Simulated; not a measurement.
# The interstitial Cu_i (void) in AlN (F-43m) at charge +1

How does the lattice of AlN (F-43m) respond to Cu_i (void) at charge +1, and which states lie at the filling edge? The model is a cell of 54 host atoms with 1 Cu put in.

Program: an electronic-structure code. Level of theory: plane-wave PAW DFT, r2SCAN; relaxation and single points of a defect supercell at fixed charge in a uniform background. Results are calculated unless marked as measured.

## Step 1: The structure

The cell holds 55 atoms: 27 Al, 27 N and 1 Cu. Its edges and angles: a = 9.269 Å, b = 9.269 Å, c = 9.269 Å, α = 60.0°, β = 60.0°, γ = 60.0°. It derives from AlN (space group F-43m). Nearest the centre at fractional (0.167, 0.833, 0.833): Cu55 at 0.00 Å, N18 at 1.89 Å, N36 at 1.89 Å, N14 at 1.89 Å, N6 at 1.89 Å, Al35 at 2.18 Å, Al31 at 2.18 Å, Al23 at 2.18 Å. The cell carries charge +1.

As a file:

```xyz
55
Lattice="0.0000 6.5542 6.5542 6.5542 0.0000 6.5542 6.5542 6.5542 0.0000" Properties=species:S:1:pos:R:3 pbc="T T T"
Al    0.0000    0.0000    0.0000
N     1.0924    1.0924    1.0924
Al    2.1847    2.1847    0.0000
N     3.2771    3.2771    1.0924
Al    4.3695    4.3695    0.0000
N     5.4618    5.4618    1.0924
Al    2.1847    0.0000    2.1847
N     3.2771    1.0924    3.2771
Al    4.3695    2.1847    2.1847
N     5.4618    3.2771    3.2771
Al    6.5542    4.3695    2.1847
N     7.6466    5.4618    3.2771
Al    4.3695    0.0000    4.3695
N     5.4618    1.0924    5.4618
Al    6.5542    2.1847    4.3695
N     7.6466    3.2771    5.4618
Al    8.7389    4.3695    4.3695
N     9.8313    5.4618    5.4618
Al    0.0000    2.1847    2.1847
N     1.0924    3.2771    3.2771
Al    2.1847    4.3695    2.1847
N     3.2771    5.4618    3.2771
Al    4.3695    6.5542    2.1847
N     5.4618    7.6466    3.2771
Al    2.1847    2.1847    4.3695
N     3.2771    3.2771    5.4618
Al    4.3695    4.3695    4.3695
N     5.4618    5.4618    5.4618
Al    6.5542    6.5542    4.3695
N     7.6466    7.6466    5.4618
Al    4.3695    2.1847    6.5542
N     5.4618    3.2771    7.6466
Al    6.5542    4.3695    6.5542
N     7.6466    5.4618    7.6466
Al    8.7389    6.5542    6.5542
N     9.8313    7.6466    7.6466
Al    0.0000    4.3695    4.3695
N     1.0924    5.4618    5.4618
Al    2.1847    6.5542    4.3695
N     3.2771    7.6466    5.4618
Al    4.3695    8.7389    4.3695
N     5.4618    9.8313    5.4618
Al    2.1847    4.3695    6.5542
N     3.2771    5.4618    7.6466
Al    4.3695    6.5542    6.5542
N     5.4618    7.6466    7.6466
Al    6.5542    8.7389    6.5542
N     7.6466    9.8313    7.6466
Al    4.3695    4.3695    8.7389
N     5.4618    5.4618    9.8313
Al    6.5542    6.5542    8.7389
N     7.6466    7.6466    9.8313
Al    8.7389    8.7389    8.7389
N     9.8313    9.8313    9.8313
Cu   10.9236    6.5542    6.5542
```

The host's dielectric constants go in as inputs: 4.64 for the electrons alone, 8.51 with the ions, computed on the host (DFPT, PBEsol, on the r2SCAN cell), and a cell off the functional's own equilibrium shifts the ionic part.

The cell's shortest repeat is 9.3 Å.

## Step 2: Relaxing the atoms, r2SCAN

Random displacements of about 0.05 Å break the site symmetry at the start, so that the relaxation can reach a distorted minimum if there is one. Forces are taken at one point at (¼, ¼, ¼). The cell holds 1 electron fewer than the neutral one, with a uniform background that keeps it neutral on the whole.

Input file qp1.relax/input.yaml:

```yaml
crystal:
  lattice:
    - [0.0, 2.18472995, 2.18472995]
    - [2.18472995, 0.0, 2.18472995]
    - [2.18472995, 2.18472995, 0.0]
  atoms:
    - { symbol: Al, position: [0.0, 0.0, 0.0] }
    - { symbol: "N", position: [0.25, 0.25, 0.25] }
  supercell: [3, 3, 3]
  defects:
    - { interstitial: { symbol: Cu, position: [0.166667, 0.833333, 0.833333] } }
total_charge: 1
basis:
  ecutwfc: 500
  xc_grid: 2
hamiltonian:
  xc: r2scan
  pseudopotentials: { kind: paw, paw: { folder: soft_1 } }
kpoints:
  mp_grid: { grid: [1, 1, 1], shift: [0.25, 0.25, 0.25] }
scf:
  occupations: { method: fixed }
  max_iter: 80
output:
  forces: true
  charged_corrections: { epsilon: 4.64, static_epsilon: 8.51 }
relax:
  f_tol: 0.02
  max_steps: 80
  random_displacement: { amplitude: 0.05, seed: 8092 }
checkpoint:
  write: "../qp1.relax.run"
  compress: false
  write_wavefunctions: true
  write_every: 100000
```

Command:

```bash
> dft run input.yaml --threads 4 --pin off --max-ram 7536MiB --backend cpu --events-out ev --progress --plain --runs-dir out
```

Numbers of over 12 decimals in the logs are rounded to 6 here.

Log:

```text
[... repeated set-up lines and file paths are left out, and long positions are rounded to six places ...]
Engine: dft, aarch64-unknown-linux-gnu
Pseudopotentials: kind: paw
Pseudopotential: Al, paw, valence charge 3, recommended cutoff 500 eV (meta_gga), soft_1/Al.paw
Pseudopotential: N, paw, valence charge 5, recommended cutoff 500 eV (meta_gga), soft_1/N.paw
Pseudopotential: Cu, paw, valence charge 19, recommended cutoff 500 eV (meta_gga), soft_1/Cu.paw
Functional definition: r2SCAN
  parameter k0 = 0.174
  parameter k1 = 0.065
  parameter a1 = 4.9479
  exchange = r2scan_x(k0 = k0, k1 = k1, a1 = a1)
  correlation = r2scan_c
Crystal: 55 atoms, lattice volume = 563.102 Å³
Basis set: ecut = 500 eV, 14331 PW (Γ), exchange–correlation on 144×144×144 points (8 copies of the dense FFT grid, shifted against one another)
Bands: 172, of which v1, the nominal top of the filled ones, is band 117 counted from 1 (116 counted from 0)
Symmetry: 1 space group operations
k-points: 1
Non-local potential: Al, projectors of the file, l = 0: 2, l = 1: 2, l = 2: 1
Non-local potential: N, projectors of the file, l = 0: 2, l = 1: 2, l = 2: 1
Non-local potential: Cu, projectors of the file, l = 0: 3, l = 1: 2, l = 2: 3, l = 3: 1
PAW form: soft (Blöchl's): semilocal exchange-correlation on the pseudo side does not see the compensation charge
PAW frozen core: Al, regenerated for the run's functional (the file was generated under x = pbe(κ = 0.804, μ = 0.219515), c = pbe(β = 0.066725))
PAW frozen core: N, regenerated for the run's functional (the file was generated under x = pbe(κ = 0.804, μ = 0.219515), c = pbe(β = 0.066725))
PAW frozen core: Cu, regenerated for the run's functional (the file was generated under x = pbe(κ = 0.804, μ = 0.219515), c = pbe(β = 0.066725))
PAW one-centre angular grid: Al, 302 points (default); XC on 160 Gauss nodes
PAW one-centre angular grid: N, 302 points (default); XC on 160 Gauss nodes
PAW one-centre angular grid: Cu, 590 points (default); XC on 160 Gauss nodes
Initial density: superposition of atomic densities (chi_scale 0.1, normalization cell, long waves kept (reshape's long-wave potential 0.36 eV rms))
Initial wavefunctions: pseudopotential atomic-orbital guess
Functional: x = r2scan, c = r2scan; τ floored in thin density (d = 2e-4 eV/Å³)
SCF iter   1: F=—  HF=-31730.989477 eV  |F-HF|=—  |Δ(HF+E_count)|=         —  Δρ=1.46e-1  dr2=1.43e2  dr2_τ=1.49e1  ethr=3.10e-3  ⟨swp⟩=5.0  Hψ=587  notcnv=0  defer=52
preconditioner: auto → Resta (q_TF=auto, 2.357 Å⁻¹)  ε∞=3.3  [insulator: Δε(μ)=4.454 eV  Ē_g=15.430 eV  n_scr=136 (ndim 8)  ℏωp=23.5 eV  f_vac=0.000  ε∞_Penn≈3.3]
SCF iter   2: F=—  HF=-31696.215986 eV  |F-HF|=—  |Δ(HF+E_count)|=    3.48e1  Δρ=5.49e-2  dr2=1.17e1  dr2_τ=2.75e0  ethr=3.10e-3  ⟨swp⟩=4.0  Hψ=354  notcnv=0  defer=51
SCF iter   3: F=—  HF=-31699.278604 eV  |F-HF|=—  |Δ(HF+E_count)|=    3.06e0  Δρ=4.27e-2  dr2=7.00e0  dr2_τ=2.56e-1  ethr=3.10e-3  ⟨swp⟩=4.0  Hψ=309  notcnv=0  defer=52
SCF iter   4: F=—  HF=-31698.269255 eV  |F-HF|=—  |Δ(HF+E_count)|=    1.01e0  Δρ=2.34e-2  dr2=1.68e0  dr2_τ=8.42e-2  ethr=2.99e-3  ⟨swp⟩=3.0  Hψ=303  notcnv=0  defer=51
SCF iter   5: F=—  HF=-31698.273563 eV  |F-HF|=—  |Δ(HF+E_count)|=   4.31e-3  Δρ=5.89e-3  dr2=1.05e-1  dr2_τ=6.40e-3  ethr=7.20e-4  ⟨swp⟩=2.0  Hψ=301  notcnv=0  defer=51
SCF iter   6: F=—  HF=-31698.289263 eV  |F-HF|=—  |Δ(HF+E_count)|=   1.57e-2  Δρ=1.42e-3  dr2=9.63e-3  dr2_τ=1.80e-3  ethr=4.50e-5  ⟨swp⟩=2.0  Hψ=234  notcnv=0  defer=53
SCF iter   7: F=—  HF=-31698.287578 eV  |F-HF|=—  |Δ(HF+E_count)|=   1.69e-3  Δρ=3.07e-4  dr2=3.63e-4  dr2_τ=4.61e-5  ethr=4.11e-6  ⟨swp⟩=2.0  Hψ=236  notcnv=0  defer=53
SCF iter   8: F=—  HF=-31698.288015 eV  |F-HF|=—  |Δ(HF+E_count)|=   4.37e-4  Δρ=1.62e-4  dr2=1.21e-4  dr2_τ=9.38e-6  ethr=1.55e-7  ⟨swp⟩=2.0  Hψ=238  notcnv=0  defer=53
SCF iter   9: F=—  HF=-31698.288040 eV  |F-HF|=—  |Δ(HF+E_count)|=   2.51e-5  Δρ=7.90e-5  dr2=2.19e-5  dr2_τ=2.51e-6  ethr=5.19e-8  ⟨swp⟩=2.0  Hψ=234  notcnv=0  defer=53
SCF iter  10: F=—  HF=-31698.288039 eV  |F-HF|=—  |Δ(HF+E_count)|=   7.58e-7  Δρ=3.05e-5  dr2=2.73e-6  dr2_τ=1.68e-7  ethr=4.27e-9  ⟨swp⟩=3.0  Hψ=410  notcnv=0
SCF iter  11: F=-31698.288039 eV  HF=-31698.288040 eV  |F-HF|=2.80e-7  |Δ(HF+E_count)|=   4.54e-7  Δρ=9.34e-6  dr2=4.26e-7  dr2_τ=6.22e-8  ethr=1.17e-9  ⟨swp⟩=3.0  Hψ=410  notcnv=0
SCF 1 converged in 11 iterations: F = -31698.288039 eV  dr2 = 4.26e-7
  greatest PAW one-centre occupation: 1.002 electrons in one spin orbital (limit 2), on the Cu atom at site 54 (counted from 0), in its partial waves of l = 0
relax step   1: F+E_penalty+E_count = -31698.28803936 eV  Δ(F+E_penalty+E_count) = +0.000e0 eV  max|allowed force component| = 5.840e0 eV/Å  Δτ_max = 0.0000 Å  (11 SCF iters, dr2 threshold 1.00e-5 eV, accepted)
[... the SCF cycles and remarks between the steps are left out from here to the last step ...]
relax step   2: F+E_penalty+E_count = -31700.65363159 eV  Δ(F+E_penalty+E_count) = -2.366e0 eV  max|allowed force component| = 2.594e0 eV/Å  Δτ_max = 0.0903 Å  (6 SCF iters, dr2 threshold 1.00e-4 eV, accepted)
relax step   3: F+E_penalty+E_count = -31701.47372097 eV  Δ(F+E_penalty+E_count) = -8.201e-1 eV  max|allowed force component| = 2.577e-1 eV/Å  Δτ_max = 0.0881 Å  (6 SCF iters, dr2 threshold 1.00e-4 eV, accepted)
relax step   4: F+E_penalty+E_count = -31701.46889291 eV  Δ(F+E_penalty+E_count) = +4.828e-3 eV  max|allowed force component| = 2.565e-1 eV/Å  Δτ_max = 0.0329 Å  (7 SCF iters, dr2 threshold 4.15e-6 eV, rejected (line search))
relax step   5: F+E_penalty+E_count = -31701.48430022 eV  Δ(F+E_penalty+E_count) = -1.058e-2 eV  max|allowed force component| = 3.015e-2 eV/Å  Δτ_max = 0.0150 Å  (8 SCF iters, accepted)
relax step   6: F+E_penalty+E_count = -31701.48396284 eV  Δ(F+E_penalty+E_count) = +3.374e-4 eV  max|allowed force component| = 3.599e-2 eV/Å  Δτ_max = 0.0077 Å  (7 SCF iters, rejected (line search))
SCF iter   1: F=—  HF=-31701.484496 eV  |F-HF|=—  |Δ(HF+E_count)|=         —  Δρ=3.18e-4  dr2=5.20e-4  dr2_τ=2.27e-3  ethr=2.58e-6  ⟨swp⟩=5.0  Hψ=342  notcnv=0  defer=52
SCF iter   2: F=—  HF=-31701.484804 eV  |F-HF|=—  |Δ(HF+E_count)|=   3.09e-4  Δρ=1.66e-4  dr2=1.31e-4  dr2_τ=2.07e-6  ethr=2.22e-7  ⟨swp⟩=2.0  Hψ=297  notcnv=0  defer=52
SCF iter   3: F=—  HF=-31701.484781 eV  |F-HF|=—  |Δ(HF+E_count)|=   2.31e-5  Δρ=5.00e-5  dr2=1.10e-5  dr2_τ=1.47e-6  ethr=5.61e-8  ⟨swp⟩=2.0  Hψ=238  notcnv=0  defer=51
SCF iter   4: F=—  HF=-31701.484542 eV  |F-HF|=—  |Δ(HF+E_count)|=   2.39e-4  Δρ=4.18e-5  dr2=6.18e-6  dr2_τ=1.82e-7  ethr=4.72e-9  ⟨swp⟩=2.0  Hψ=238  notcnv=0  defer=51
SCF iter   5: F=—  HF=-31701.484541 eV  |F-HF|=—  |Δ(HF+E_count)|=   7.39e-7  Δρ=2.30e-5  dr2=1.83e-6  dr2_τ=3.86e-8  ethr=2.64e-9  ⟨swp⟩=2.0  Hψ=238  notcnv=0  defer=51
SCF iter   6: F=—  HF=-31701.484541 eV  |F-HF|=—  |Δ(HF+E_count)|=   1.39e-7  Δρ=7.09e-6  dr2=1.97e-7  dr2_τ=1.56e-8  ethr=7.82e-10  ⟨swp⟩=2.0  Hψ=238  notcnv=0  defer=51
SCF iter   7: F=-31701.484541 eV  HF=-31701.484541 eV  |F-HF|=1.91e-9  |Δ(HF+E_count)|=   3.74e-8  Δρ=1.40e-6  dr2=8.60e-9  dr2_τ=3.22e-10  ethr=4.27e-11  ⟨swp⟩=4.0  Hψ=413  notcnv=0
SCF 7 converged in 7 iterations: F = -31701.484541 eV  dr2 = 8.60e-9
relax step   7: F+E_penalty+E_count = -31701.48454106 eV  Δ(F+E_penalty+E_count) = -2.408e-4 eV  max|allowed force component| = 1.199e-2 eV/Å  Δτ_max = 0.0035 Å  (7 SCF iters, accepted)
NSCF: frozen V_eff on 1 k-points
the band table was solved once a step of the walk had ended and its energy, with any forces and stress, was formed, with the checks that follow a solve (975 applications of the Hamiltonian). They found nothing against the state; [...]
iter 1 solved again at ethr=3.69e-12 eV; its pass at ethr=3.10e-3 eV (dr2=8.63e-9 eV) is discarded
SCF iter   1: F=—  HF=-31701.484541 eV  |F-HF|=—  |Δ(HF+E_count)|=         —  Δρ=1.40e-6  dr2=8.59e-9  dr2_τ=3.22e-10  ethr=3.69e-12  ⟨swp⟩=1.0  Hψ=478  notcnv=0
SCF iter   2: F=-31701.484541 eV  HF=-31701.484541 eV  |F-HF|=5.71e-10  |Δ(HF+E_count)|=   2.73e-9  Δρ=1.06e-6  dr2=4.62e-9  dr2_τ=1.19e-10  ethr=3.67e-12  ⟨swp⟩=3.0  Hψ=410  notcnv=0
SCF 8 converged in 2 iterations: F = -31701.484541 eV  dr2 = 4.62e-9
NSCF: frozen V_eff on 1 k-points
the band table was solved once a step of the walk had ended and its energy, with any forces and stress, was formed, with the checks that follow a solve (675 applications of the Hamiltonian). They found nothing against the state; [...]
SCF converged after 2 iterations
Free energy (F): -31701.484541 eV
Harris-Foulkes:  -31701.484541 eV  (|F-HF|=5.71e-10)
Internal energy: -31701.484541 eV  (E = F + TS)
E sigma→0 (E₀):  -31701.484541 eV
Fermi energy:    7.631466 eV
--- Per-component energies (eV) ---
  E_band       = -159.679985
  E_kinetic    = 4530.494728
  E_local      = -13574.824519  (includes V_loc(G=0)·N_el)
  E_nonlocal   = 2079.439290
  E_hartree    = 5677.532735
  E_xc         = -2658.329841
  E_vxc        = -3268.148572  (∫ρ·V_xc dr)
  E_paw        = -18170.332823  (= ΣΔE_a)
  E_vpaw       = -1457.077541  (= ΣTr[D̂ρ^β])
  E_aug_tail   = 0.000199  (compensation charges beyond the density's cutoff)
  E_vtau       = 175.375935  (kinetic-family band-sum trace: ∫τ·v_τ [+ j·A + Jᵃ·Aᵃ] dr)
  E_ewald      = -9582.742035
  E_core_change = -2.722275  (= ΣΔE_core)
  E_smearing   = -0.000000  (= −TS)
  E_closure    = 0.000000  (closes the sum)
  E_deformation_potential = 17.665168  (in the stress; not in F)
  Σ components = -31701.484541   (vs F -31701.484541, Δ=0.00e0)
--- Forces (eV/Å), atoms counted from 1 ---
  atom   1  Al    -0.00144646    -0.00389452    -0.00163915
  atom   2  N     -0.00016798     0.00225202     0.00170143
  [... 2 atoms left out ...]
  atom   5  Al    -0.00133057     0.00055085    -0.00184223
  atom   6  N     -0.00095783    -0.00125764    -0.00043975
  [... 6 atoms left out ...]
  atom  13  Al    -0.00268032    -0.00352916     0.00045153
  atom  14  N     -0.00030804     0.00238264    -0.00244568
  [... 3 atoms left out ...]
  atom  18  N     -0.00410504    -0.00317182    -0.00417257
  [... 4 atoms left out ...]
  atom  23  Al     0.00005545    -0.00278290    -0.00271296
  [... 7 atoms left out ...]
  atom  31  Al    -0.00231327    -0.00478277    -0.00158537
  [... 3 atoms left out ...]
  atom  35  Al     0.00091765    -0.00304494    -0.00234231
  atom  36  N     -0.00205818     0.00234675    -0.00125952
  [... 18 atoms left out ...]
  atom  55  Cu     0.00980666     0.00680904     0.01209293
  max |Σ_I F_I| component: 9.39e-3 eV/Å
--- Charged-cell corrections in eV (Makov–Payne, q = +1.000 e, ε = 8.510) ---
  F (periodic)     = -31701.484541  (uncorrected; the corrections below are reported, never added to it)
  E_corr1          = +0.295917  (monopole, q²α_M/2εL)
  F Makov-Payne    = -31701.188624  (F + E_corr1; no measured alignment; for a localised charge, not one spread in a band: unchecked)
  no potential alignment in this run, which stands beside a crystal: run the host's input off dft write-host-input, and read the two finished runs by dft place-levels (neither reads a slab, a wire or a sheet, whose cell leaves a vacuum)
--- Band table (eV) ---
  k-point 0: bands = ["-108.1224", "-63.9926", "-63.9926", "-63.9838", [... 164 left out ...] "18.3176", "18.9353", "19.0900", "19.0901"]
--- Relaxed structure (7 steps of the walk, 5 accepted, 0 SCFs on fresh bases) ---
  F+E_penalty+E_count = -31701.48454106 eV   max|allowed force component| = 1.199e-2 eV/Å
  atoms:
    - { symbol: Al, position: [-0.009912, 0.010269, 0.009939] }
    - { symbol: N, position: [0.083640, 0.085415, 0.085055] }
    [... 2 atoms left out ...]
    - { symbol: Al, position: [-0.010347, 0.009954, 0.656950] }
    - { symbol: N, position: [0.081010, 0.091558, 0.748305] }
    [... 6 atoms left out ...]
    - { symbol: Al, position: [-0.010372, 0.657304, 0.009627] }
    - { symbol: N, position: [0.080981, 0.748663, 0.091237] }
    [... 3 atoms left out ...]
    - { symbol: N, position: [0.079981, 0.747638, 0.747266] }
    [... 4 atoms left out ...]
    - { symbol: Al, position: [0.342647, 0.010258, 0.657385] }
    [... 7 atoms left out ...]
    - { symbol: Al, position: [0.342636, 0.657748, 0.009930] }
    [... 3 atoms left out ...]
    - { symbol: Al, position: [0.342332, 0.657307, 0.656927] }
    - { symbol: N, position: [0.423937, 0.748671, 0.748269] }
    [... 18 atoms left out ...]
    - { symbol: Cu, position: [0.165735, 0.833320, 0.833066] }
```

It took 76 s on 4 threads of Arm Neoverse V1, shared host; peak memory 1.2 GiB.

Step by step:

```
step  energy less that of the first step (eV)  largest force component (eV/Å)
   1                                   0.0000                          5.8400
   2                                  -2.3656                          2.5942
   3                                  -3.1857                          0.2577
   4                                  -3.1809                          0.2565
   5                                  -3.1963                          0.0301
   6                                  -3.1959                          0.0360
   7                                  -3.1965                          0.0120
```

Relaxation steps 4, 6 were tried and not accepted.

The atoms that moved most (Å, from the sites as typed, ahead of the random displacement, the mean shift of all atoms taken out):

```
atom      dx      dy      dz  length
Al13  -0.003  -0.003  -0.130   0.130
Al35  -0.130  -0.003  -0.003   0.130
 Al5  -0.003  -0.130  -0.003   0.130
Al31   0.002   0.128   0.002   0.128
 Al1   0.128   0.002   0.002   0.128
Al23   0.002   0.002   0.128   0.128
 N18  -0.038  -0.038  -0.038   0.066
 N14   0.038   0.038  -0.025   0.059
```

The largest force component ends at 0.0120 eV/Å, within the tolerance of 0.02 eV/Å. The energy fell by 3.20 eV, counted from the randomly displaced start.

Neighbours of Cu55 at the end:

```
atom  distance (Å)
 N18         1.947
 N14         1.954
 N36         1.954
  N6         1.954
Al13         2.308
Al35         2.308
 Al5         2.308
Al31         2.319
 Al1         2.319
Al23         2.319
```

[end of part 1 of 2]

[Logs are printed without paths, hosts, clocks, repeated set-up lines and the standing remarks that a program may print on its own settings, such as how far it seeks lower states.]

[Hosts, paths, dates, database ids (printed as entryN), source tags and the programs' standing remarks are cut or masked in the printed files.]

[A defect's name tells the site on which it was built; relaxed atoms can leave that site.]

[For some hosts the program warned that the k-mesh of the response run may be too coarse for force constants and the static dielectric constant; such warnings are not shown here.]
